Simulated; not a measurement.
# Y11Sn10 (I4/mmm): relaxation for a chemical potential

Aim: the relaxed structure and energy per atom of Y11Sn10 (I4/mmm), a reference for formation energies.

Calculated with an electronic-structure code; plane-wave PAW DFT, PBEsol; relaxation of a reference phase for chemical potentials; PAW set soft_1.

## Step 1: The structure

The cell holds 42 atoms: 22 Y and 20 Sn. Its edges and angles: a = 11.877 Å, b = 11.877 Å, c = 11.877 Å, α = 121.4°, β = 121.4°, γ = 87.6°.

Coordinates:

```xyz
42
Lattice="-5.8116 5.8116 8.5745 5.8116 -5.8116 8.5745 5.8116 5.8116 -8.5745" Properties=species:S:1:pos:R:3 pbc="T T T"
Y    -2.8864    5.8116    5.3316
Y     2.8864    5.8116    5.3316
Y     5.8116   -2.8864    5.3316
Y     5.8116    2.8864    5.3316
Y     8.6981    0.0000    3.2429
Y     2.9252    0.0000    3.2429
Y     0.0000    8.6981    3.2429
Y     0.0000    2.9252    3.2429
Y     2.0343    2.0343    0.0000
Y     3.7773    3.7773    8.5745
Y     3.7773   -3.7773    8.5745
Y    -3.7773    3.7773    8.5745
Y     0.0000    0.0000   11.3729
Y     0.0000    0.0000    5.7761
Y     3.8302    0.0000   10.3139
Y     1.9814    5.8116    1.7394
Y     0.0000    3.8302   10.3139
Y     5.8116    1.9814    1.7394
Y     1.9814    5.8116   -1.7394
Y     3.8302    0.0000    6.8351
Y     5.8116    1.9814   -1.7394
Y     0.0000    3.8302    6.8351
Sn    0.0000    4.1297    0.0000
Sn    0.0000    7.4936    0.0000
Sn    7.4936    0.0000    0.0000
Sn    4.1297    0.0000    0.0000
Sn    0.0000    0.0000   15.1820
Sn    0.0000    0.0000    1.9671
Sn    4.3280    4.3280    0.0000
Sn    1.4837    1.4837    8.5745
Sn    1.4837   -1.4837    8.5745
Sn   -1.4837    1.4837    8.5745
Sn    0.0000    5.8116    4.2873
Sn    5.8116    0.0000    4.2873
Sn    2.3966    2.3966   11.6082
Sn    3.4150    3.4150    3.0336
Sn   -2.3966    2.3966   11.6082
Sn    2.3966   -2.3966   11.6082
Sn    3.4150    3.4150   -3.0336
Sn    2.3966    2.3966    5.5409
Sn    2.3966   -2.3966    5.5409
Sn   -2.3966    2.3966    5.5409
```

## Step 2: Reference phase

Lattice and positions are set free, within the symmetry that the program keeps.

The input, pbesol/input.yaml:

```yaml
crystal:
  lattice:
    - [-5.8116403, 5.8116403, 8.574518]
    - [5.8116403, -5.8116403, 8.574518]
    - [5.8116403, 5.8116403, -8.574518]
  atoms:
    - { symbol: "Y", position: [0.81089886, 0.06256752, 0.25166866] }
    - { symbol: "Y", position: [0.81089886, 0.55923019, 0.74833134] }
    - { symbol: "Y", position: [0.06256752, 0.81089886, 0.25166866] }
    - { symbol: "Y", position: [0.55923019, 0.81089886, 0.74833134] }
    - { symbol: "Y", position: [0.18910114, 0.93743248, 0.74833134] }
    - { symbol: "Y", position: [0.18910114, 0.44076981, 0.25166866] }
    - { symbol: "Y", position: [0.93743248, 0.18910114, 0.74833134] }
    - { symbol: "Y", position: [0.44076981, 0.18910114, 0.25166866] }
    - { symbol: "Y", position: [0.17502265, 0.17502265, 0.3500453] }
    - { symbol: "Y", position: [0.82497735, 0.82497735, 0.6499547] }
    - { symbol: "Y", position: [0.17502265, 0.82497735, 0.0] }
    - { symbol: "Y", position: [0.82497735, 0.17502265, 0.0] }
    - { symbol: "Y", position: [0.66318138, 0.66318138, 0.0] }
    - { symbol: "Y", position: [0.33681862, 0.33681862, 0.0] }
    - { symbol: "Y", position: [0.60142854, 0.93095801, 0.32952947] }
    - { symbol: "Y", position: [0.60142854, 0.27189907, 0.67047053] }
    - { symbol: "Y", position: [0.93095801, 0.60142854, 0.32952947] }
    - { symbol: "Y", position: [0.27189907, 0.60142854, 0.67047053] }
    - { symbol: "Y", position: [0.39857146, 0.06904199, 0.67047053] }
    - { symbol: "Y", position: [0.39857146, 0.72810093, 0.32952947] }
    - { symbol: "Y", position: [0.06904199, 0.39857146, 0.67047053] }
    - { symbol: "Y", position: [0.72810093, 0.39857146, 0.32952947] }
    - { symbol: Sn, position: [0.35529554, 0.0, 0.35529554] }
    - { symbol: Sn, position: [0.64470446, 0.0, 0.64470446] }
    - { symbol: Sn, position: [0.0, 0.64470446, 0.64470446] }
    - { symbol: Sn, position: [0.0, 0.35529554, 0.35529554] }
    - { symbol: Sn, position: [0.88529635, 0.88529635, 0.0] }
    - { symbol: Sn, position: [0.11470365, 0.11470365, 0.0] }
    - { symbol: Sn, position: [0.37235234, 0.37235234, 0.74470469] }
    - { symbol: Sn, position: [0.62764766, 0.62764766, 0.25529531] }
    - { symbol: Sn, position: [0.37235234, 0.62764766, 0.0] }
    - { symbol: Sn, position: [0.62764766, 0.37235234, 0.0] }
    - { symbol: Sn, position: [0.75, 0.25, 0.5] }
    - { symbol: Sn, position: [0.25, 0.75, 0.5] }
    - { symbol: Sn, position: [0.88309135, 0.88309135, 0.41238572] }
    - { symbol: Sn, position: [0.47070563, 0.47070563, 0.58761428] }
    - { symbol: Sn, position: [0.88309135, 0.47070563, 0.0] }
    - { symbol: Sn, position: [0.47070563, 0.88309135, 0.0] }
    - { symbol: Sn, position: [0.11690865, 0.11690865, 0.58761428] }
    - { symbol: Sn, position: [0.52929437, 0.52929437, 0.41238572] }
    - { symbol: Sn, position: [0.11690865, 0.52929437, 0.0] }
    - { symbol: Sn, position: [0.52929437, 0.11690865, 0.0] }
basis:
  ecutwfc: 420
  xc_grid: 2
hamiltonian:
  xc: pbesol
  pseudopotentials: { kind: paw, paw: { folder: soft_1 }, xc_functional: pbe }
kpoints:
  mp_grid: { grid: [5, 5, 5] }
scf:
  occupations: { method: fermi_dirac, width: 0.05 }
  max_iter: 150
output:
  forces: true
  stress: true
relax:
  f_tol: 0.01
  max_steps: 60
  cell: {}
checkpoint:
  write: "../pbesol.run"
  compress: false
  write_wavefunctions: false
  write_every: 100000
```

Started as:

```sh
$ dft run input.yaml --threads 4 --pin off --max-ram 7536MiB --backend cpu --events-out ev --progress --plain --runs-dir out
```

Numbers of over 12 decimals in the logs are rounded to 6 here.

What it wrote:

```text
[... repeated set-up lines and file paths are left out, and long positions are rounded to six places ...]
Engine: dft, aarch64-unknown-linux-gnu
Pseudopotentials: kind: paw
Pseudopotential: Y, paw, valence charge 11, recommended cutoff 420 eV (normal), soft_1/Y.paw
Pseudopotential: Sn, paw, valence charge 14, recommended cutoff 420 eV (normal), soft_1/Sn.paw
Functional definition: PBEsol
  exchange = pbesol_x
  correlation = pbesol_c
Crystal: 42 atoms, lattice volume = 1158.423 Å³
Basis set: ecut = 420 eV, 22605 PW (Γ), exchange–correlation on 160×160×160 points (8 copies of the dense FFT grid, shifted against one another)
Bands: 314, of which v1, the nominal top of the filled ones, is band 261 counted from 1 (260 counted from 0)
Symmetry: 16 space group operations
Space group: I4/mmm (ITA 139), of the structure as read, at distance tolerance 1.1e-4 Å
k-points: 18 of 125
Non-local potential: Y, projectors of the file, l = 0: 3, l = 1: 2, l = 2: 2, l = 3: 1
Non-local potential: Sn, projectors of the file, l = 0: 2, l = 1: 2, l = 2: 2, l = 3: 1
PAW form: soft (Blöchl's): semilocal exchange-correlation on the pseudo side does not see the compensation charge
PAW frozen core: Y, regenerated for the run's functional, and the local potential with it (the file was generated under x = pbe(κ = 0.804, μ = 0.219515), c = pbe(β = 0.066725))
PAW frozen core: Sn, regenerated for the run's functional, and the local potential with it (the file was generated under x = pbe(κ = 0.804, μ = 0.219515), c = pbe(β = 0.066725))
PAW one-centre angular grid: Y, 590 points (default); XC on 64 Gauss nodes
PAW one-centre angular grid: Sn, 590 points (default); XC on 64 Gauss nodes
Initial density: superposition of atomic densities (chi_scale 0.1, normalization cell, long waves kept (reshape's long-wave potential 0.14 eV rms))
Initial wavefunctions: pseudopotential atomic-orbital guess
Functional: x = pbesol(κ = 0.804, μ = 0.123457), c = pbesol(β = 0.046)
SCF iter   1: F=—  HF=-202537.320169 eV  |F-HF|=—  |Δ(HF+E_count)|=         —  Δρ=3.64e-2  dr2=6.29e1  ethr=3.10e-3  ⟨swp⟩=6.1  Hψ=20399  notcnv=0  defer=38
preconditioner: auto → Kerker (q_TF=auto, 2.389 Å⁻¹)  [metal: Δε(μ)=0.007 eV  Ē_g=16.686 eV  σ=0.050 eV  W_gap=0.04  n_scr=266 (ndim 8)  ℏωp=23.9 eV  f_vac=0.000  D(μ)=31.49/eV (n_scr^D=198)]
SCF iter   2: F=—  HF=-202527.865024 eV  |F-HF|=—  |Δ(HF+E_count)|=    9.46e0  Δρ=1.93e-2  dr2=2.17e1  ethr=3.10e-3  ⟨swp⟩=3.2  Hψ=12507  notcnv=0  defer=437
SCF iter   3: F=—  HF=-202524.379753 eV  |F-HF|=—  |Δ(HF+E_count)|=    3.49e0  Δρ=5.11e-3  dr2=1.47e0  ethr=3.10e-3  ⟨swp⟩=4.3  Hψ=9280  notcnv=0  defer=444
SCF iter   4: F=—  HF=-202524.153138 eV  |F-HF|=—  |Δ(HF+E_count)|=   2.27e-1  Δρ=1.49e-3  dr2=6.04e-2  ethr=2.81e-4  ⟨swp⟩=4.8  Hψ=8539  notcnv=0  defer=448
SCF iter   5: F=—  HF=-202524.141583 eV  |F-HF|=—  |Δ(HF+E_count)|=   1.16e-2  Δρ=3.68e-4  dr2=4.93e-3  ethr=1.16e-5  ⟨swp⟩=2.4  Hψ=6954  notcnv=0  defer=439
SCF iter   6: F=—  HF=-202524.140882 eV  |F-HF|=—  |Δ(HF+E_count)|=   7.01e-4  Δρ=1.12e-4  dr2=3.72e-4  ethr=9.44e-7  ⟨swp⟩=2.1  Hψ=9570  notcnv=0  defer=439
SCF iter   7: F=—  HF=-202524.140817 eV  |F-HF|=—  |Δ(HF+E_count)|=   6.50e-5  Δρ=3.48e-5  dr2=3.72e-5  ethr=7.12e-8  ⟨swp⟩=2.0  Hψ=8425  notcnv=0  defer=439
SCF iter   8: F=—  HF=-202524.141241 eV  |F-HF|=—  |Δ(HF+E_count)|=   4.24e-4  Δρ=1.13e-5  dr2=3.76e-6  ethr=7.12e-9  ⟨swp⟩=2.0  Hψ=8744  notcnv=0  defer=439
SCF iter   9: F=—  HF=-202524.141240 eV  |F-HF|=—  |Δ(HF+E_count)|=   9.25e-7  Δρ=4.39e-6  dr2=7.28e-7  ethr=7.21e-10  ⟨swp⟩=2.0  Hψ=8375  notcnv=0  defer=439
SCF iter  10: F=—  HF=-202524.141240 eV  |F-HF|=—  |Δ(HF+E_count)|=   1.36e-7  Δρ=1.44e-6  dr2=1.01e-7  ethr=1.39e-10  ⟨swp⟩=2.0  Hψ=8366  notcnv=0  defer=439
SCF iter  11: F=-202524.141240 eV  HF=-202524.141240 eV  |F-HF|=6.90e-9  |Δ(HF+E_count)|=   2.03e-8  Δρ=6.00e-7  dr2=9.00e-9  ethr=1.92e-11  ⟨swp⟩=4.2  Hψ=15989  notcnv=0
SCF 1 converged in 11 iterations: F = -202524.141240 eV  dr2 = 9.00e-9
  greatest PAW one-centre occupation: 0.992 electrons in one spin orbital (limit 2), on the Y atom at site 21 (counted from 0), in its partial waves of l = 0
relax step   1: F+E_penalty+E_count = -202524.14124026 eV  Δ(F+E_penalty+E_count) = +0.000e0 eV  max|allowed force component| = 1.239e-1 eV/Å  Δτ_max = 0.0000 Å  P = -2.365 GPa  Ω = 1158.423 Å³  (11 SCF iters, dr2 threshold 1.00e-7 eV, accepted)
[...]
relax step   2: F+E_penalty+E_count = -202524.19053772 eV  Δ(F+E_penalty+E_count) = -4.930e-2 eV  max|allowed force component| = 2.432e-1 eV/Å  Δτ_max = 0.0527 Å  P = +2.663 GPa  Ω = 1075.586 Å³  energy of the carried Pulay correction = +3.338e-3 eV  (7 SCF iters, dr2 threshold 4.20e-6 eV, accepted)
relax step   3: F+E_penalty+E_count = -202524.51525863 eV  Δ(F+E_penalty+E_count) = -3.247e-1 eV  max|allowed force component| = 4.417e-2 eV/Å  Δτ_max = 0.0239 Å  P = -0.127 GPa  Ω = 1116.753 Å³  energy of the carried Pulay correction = +1.649e-3 eV  (7 SCF iters, dr2 threshold 4.20e-6 eV, accepted)
[...]
basis re-selected at this cell: Δ(F+E_penalty+E_count) = +1.747e-3 eV, ΔP = -0.000 GPa vs the last step (what re-selecting the basis moved, of the pressure what is left beyond the Pulay correction that the steps carried, after the strain that the cell walked [...]
SCF converged after 5 iterations
Free energy (F): -202524.517540 eV
Harris-Foulkes:  -202524.517540 eV  (|F-HF|=1.16e-10)
Internal energy: -202524.281676 eV  (E = F + TS)
E sigma→0 (E₀):  -202524.399608 eV
Entropy (-TS):   -0.235864 eV (-5.616 meV/atom)
Fermi energy:    11.531009 eV
--- Per-component energies (eV) ---
  E_band       = -3521.632022
  E_kinetic    = 10366.549729
  E_local      = -32848.015809  (includes V_loc(G=0)·N_el)
  E_nonlocal   = 3550.550266
  E_hartree    = 14461.525174
  E_xc         = -6423.748052
  E_vxc        = -6157.934383  (∫ρ·V_xc dr)
  E_paw        = -146729.499842  (= ΣΔE_a)
  E_vpaw       = -7355.839792  (= ΣTr[D̂ρ^β])
  E_aug_tail   = 0.006336  (compensation charges beyond the density's cutoff)
  E_ewald      = -44910.619281
  E_core_change = 8.969804  (= ΣΔE_core)
  E_smearing   = -0.235864  (= −TS)
  E_closure    = 0.000000  (closes the sum)
  Σ components = -202524.517540   (vs F -202524.517540, Δ=0.00e0)
--- Forces (eV/Å), atoms counted from 1 ---
  atom   1  Y     -0.00050900     0.00000000    -0.00197612
  atom   2  Y      0.00050900     0.00000000    -0.00197612
  atom   3  Y      0.00000000    -0.00050900    -0.00197612
  atom   4  Y     -0.00000000     0.00050900    -0.00197612
  atom   5  Y      0.00050900     0.00000000     0.00197612
  atom   6  Y     -0.00050900     0.00000000     0.00197612
  atom   7  Y      0.00000000     0.00050900     0.00197612
  atom   8  Y      0.00000000    -0.00050900     0.00197612
  atom   9  Y      0.00064477     0.00064477     0.00000000
  atom  10  Y     -0.00064477    -0.00064477     0.00000000
  atom  11  Y     -0.00064477     0.00064477     0.00000000
  atom  12  Y      0.00064477    -0.00064477     0.00000000
  atom  13  Y      0.00000000    -0.00000000     0.00077513
  atom  14  Y     -0.00000000    -0.00000000    -0.00077513
  atom  15  Y     -0.00159117    -0.00000000    -0.00420890
  atom  16  Y      0.00159117     0.00000000    -0.00420890
  atom  17  Y      0.00000000    -0.00159117    -0.00420890
  atom  18  Y      0.00000000     0.00159117    -0.00420890
  atom  19  Y      0.00159117    -0.00000000     0.00420890
  atom  20  Y     -0.00159117    -0.00000000     0.00420890
  atom  21  Y      0.00000000     0.00159117     0.00420890
  atom  22  Y      0.00000000    -0.00159117     0.00420890
  atom  23  Sn    -0.00000000     0.00127389     0.00000000
  atom  24  Sn     0.00000000    -0.00127389    -0.00000000
[...]
atom  35  Sn    -0.00279718    -0.00279718    -0.00690904
  atom  36  Sn     0.00279718     0.00279718    -0.00690904
  atom  37  Sn     0.00279718    -0.00279718    -0.00690904
  atom  38  Sn    -0.00279718     0.00279718    -0.00690904
  atom  39  Sn     0.00279718     0.00279718     0.00690904
  atom  40  Sn    -0.00279718    -0.00279718     0.00690904
  atom  41  Sn    -0.00279718     0.00279718     0.00690904
  atom  42  Sn     0.00279718    -0.00279718     0.00690904
  max |Σ_I F_I| component: 8.67e-18 eV/Å
--- Stress (GPa, compression-positive) ---
       -0.001816       0.000000       0.000000
        0.000000      -0.001816       0.000000
        0.000000       0.000000       0.009164
  P = ⅓ Tr σ = 0.0018 GPa (0.018 kbar)
--- Relaxed structure (6 steps of the walk, 5 accepted, 1 SCFs on fresh bases) ---
  F+E_penalty+E_count = -202524.51753993 eV   max|allowed force component| = 6.909e-3 eV/Å   (the final SCF, on the basis selected at the relaxed cell)
  cell:  # Å, volume = 1114.2783 Å³
    - [-5.751432, 5.751432, 8.421350]
    - [5.751432, -5.751432, 8.421350]
    - [5.751432, 5.751432, -8.421350]
  atoms:
    - { symbol: Y, position: [0.811643, 0.062955, 0.251312] }
    - { symbol: Y, position: [0.811643, 0.560331, 0.748688] }
    - { symbol: Y, position: [0.062955, 0.811643, 0.251312] }
    - { symbol: Y, position: [0.560331, 0.811643, 0.748688] }
    - { symbol: Y, position: [0.188357, 0.937045, 0.748688] }
    - { symbol: Y, position: [0.188357, 0.439669, 0.251312] }
    - { symbol: Y, position: [0.937045, 0.188357, 0.748688] }
    - { symbol: Y, position: [0.439669, 0.188357, 0.251312] }
    - { symbol: Y, position: [0.174404, 0.174404, 0.348808] }
    - { symbol: Y, position: [0.825596, 0.825596, 0.651192] }
    - { symbol: Y, position: [0.174404, 0.825596, 0.0] }
    - { symbol: Y, position: [0.825596, 0.174404, 0.0] }
    - { symbol: Y, position: [0.666522, 0.666522, 0] }
    - { symbol: Y, position: [0.333478, 0.333478, 0] }
    - { symbol: Y, position: [0.602105, 0.933027, 0.330922] }
    - { symbol: Y, position: [0.602105, 0.271183, 0.669078] }
    - { symbol: Y, position: [0.933027, 0.602105, 0.330922] }
    - { symbol: Y, position: [0.271183, 0.602105, 0.669078] }
    - { symbol: Y, position: [0.397895, 0.066973, 0.669078] }
    - { symbol: Y, position: [0.397895, 0.728817, 0.330922] }
    - { symbol: Y, position: [0.066973, 0.397895, 0.669078] }
    - { symbol: Y, position: [0.728817, 0.397895, 0.330922] }
    - { symbol: Sn, position: [0.356187, 0, 0.356187] }
    - { symbol: Sn, position: [0.643813, 0, 0.643813] }
    - { symbol: Sn, position: [0, 0.643813, 0.643813] }
    - { symbol: Sn, position: [0, 0.356187, 0.356187] }
    - { symbol: Sn, position: [0.888690, 0.888690, 0] }
    - { symbol: Sn, position: [0.111310, 0.111310, 0] }
    - { symbol: Sn, position: [0.370430, 0.370430, 0.740859] }
    - { symbol: Sn, position: [0.629570, 0.629570, 0.259141] }
    - { symbol: Sn, position: [0.370430, 0.629570, 0.0] }
    - { symbol: Sn, position: [0.629570, 0.370430, 0.0] }
    - { symbol: Sn, position: [0.75, 0.250000, 0.5] }
    - { symbol: Sn, position: [0.250000, 0.75, 0.5] }
    - { symbol: Sn, position: [0.881738, 0.881738, 0.411585] }
    - { symbol: Sn, position: [0.470153, 0.470153, 0.588415] }
    - { symbol: Sn, position: [0.881738, 0.470153, 0.0] }
    - { symbol: Sn, position: [0.470153, 0.881738, 0.0] }
    - { symbol: Sn, position: [0.118262, 0.118262, 0.588415] }
    - { symbol: Sn, position: [0.529847, 0.529847, 0.411585] }
    - { symbol: Sn, position: [0.118262, 0.529847, 0.0] }
    - { symbol: Sn, position: [0.529847, 0.118262, 0.0] }
```

Run time: 32 min. Hardware: 4 threads of Arm Neoverse N1, shared host; peak memory 5.9 GiB; 2.1 h of CPU time.

Step by step:

```
step  energy less that of the first step (eV)  largest force component (eV/Å)  pressure (GPa)  volume (Å³)
   1                                   0.0000                          0.1239           -2.36      1158.42
   2                                  -0.0493                          0.2432            2.66      1075.59
   3                                  -0.3740                          0.0442           -0.13      1116.75
   4                                  -0.3733                          0.0765           -0.02      1114.43
   5                                  -0.3779                          0.0172           -0.01      1114.41
   6                                  -0.3780                          0.0069            0.00      1114.28
  7*                                  -0.3763                          0.0069            0.00      1114.28
```

Relaxation steps marked * repeat the geometry before them on a plane-wave basis chosen anew for their cell, so energy and pressure can jump there. Relaxation step 4 was tried and not accepted.

Forces are held to the 16 operations that the run works with; a distortion that breaks them can't arise in this run.

```
conventional cell, symmetrised  before   after  change
                         a (Å)  11.623  11.503  -1.0 %
                         b (Å)  11.623  11.503  -1.0 %
                         c (Å)  17.149  16.843  -1.8 %
              volume (Å³/atom)   27.58   26.53  -3.8 %
```

The atoms that moved most (Å, as changes of fractional coordinates times the final cell):

```
atom      dx      dy      dz  length
Sn27   0.000   0.000   0.057   0.057
Sn28   0.000   0.000  -0.057   0.057
 Y13   0.000   0.000   0.056   0.056
 Y14   0.000   0.000  -0.056   0.056
Sn30   0.022   0.022   0.000   0.031
Sn29  -0.022  -0.022   0.000   0.031
Sn31   0.022  -0.022   0.000   0.031
Sn32  -0.022   0.022   0.000   0.031
```

This step gave:

- energy per atom on the program's zero: -4822.0095 eV

The relaxation ends with a largest force component of 0.0069 eV/Å and a pressure of 0.00 GPa.

## Step 3: What came out

* formation energy from Y (hcp) and Sn (alpha-Sn (diamond)): -0.856 eV/atom
* volume per atom, start and end: 27.58 and 26.53 Å³
* cell vectors at the end, lengths: 11.708, 11.708, 11.708 Å

The cell shrank by 3.8 % in volume. First to last step the energy falls by 0.376 eV, across changes of basis; the largest move, 0.06 Å, is that of Sn27 and 3 other atoms alike. The energy per atom is on the program's own zero and has a meaning only in differences between runs alike.

[Logs are printed without paths, hosts, clocks, repeated set-up lines and the standing remarks that a program may print on its own settings, such as how far it seeks lower states.]

[Elemental Th, Pa, Ac and Ra were run at their measured lattice, without relaxation.]

[Hosts, paths, dates, database ids (printed as entryN), source tags and the programs' standing remarks are cut or masked in the printed files.]
